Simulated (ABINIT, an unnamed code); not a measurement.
An input for ABINIT 10.8.3.22 (patched build) (NaCl (Fm-3m)):

```
acell 3*1.0 Angstrom
rprim 
  0.000000000000 2.810000000000 2.810000000000
  2.810000000000 0.000000000000 2.810000000000
  2.810000000000 2.810000000000 0.000000000000
ntypat 2
znucl 11 17
natom 2
typat 1 2
xred 
  0.000000000000 0.000000000000 0.000000000000
  0.500000000000 0.500000000000 0.500000000000
pp_dirpath "pseudos"
pseudos "Na.upf, Cl.upf"
ecut 38
ngkpt 4 4 4
nshiftk 1
shiftk 0 0 0
kptopt 1
chksymbreak 0
istwfk *1
occopt 1
irdwfk 1
optdriver 99
bs_calctype 1
mbpt_sciss 2.768 eV
bs_loband 6
nband 11
bs_exchange_term 1
bs_coulomb_term 11
bs_coupling 0
bs_algorithm 1
bs_freq_mesh 0 14 0.1 eV
zcut 0.15 eV
ecuteps 3.6
ecutwfn 19
inclvkb 2
irdscr 1
indata_prefix "in"
outdata_prefix "out"
tmpdata_prefix "tmp"
```

The database entry behind the starting cell differs from later determinations by our own check (an axis about 0.4 % short against later determinations), so it need not match the best structure at ambient conditions.

```sh
abinit run.abi > log
```

Question: How long will it take on 1 MPI rank of Arm Neoverse N1, shared host, and how much memory?

It took 50 s; on shared hardware allow 25 s to 99 s. Peak host memory was 0.09 GiB.

The matrix is small, so building the kernel's matrix elements and any screening outweighs its diagonalisation.

[Paths, hosts, dates, memory and timing lines, banners, echoed tables and standing remarks are left out of the program output.]

[Logs are printed without paths, hosts, clocks, repeated set-up lines and the standing remarks that a program may print on its own settings, such as how far it seeks lower states.]

[Runs of the session that timed out or met a known fault of the program may be left out.]

[Hosts, paths, dates, database ids (printed as entryN), source tags and the programs' standing remarks are cut or masked in the printed files.]

[G0W0 gaps are taken among the corrected bands and points alone; a level outside them can change the order at an edge.]

[Where the unnamed code stands beside ABINIT at settings called matched, ABINIT's density can come from a denser mesh and the files from another edition; pairs whose starting gaps differed by over 0.03 eV were left out, so agreement reads better than it is.]
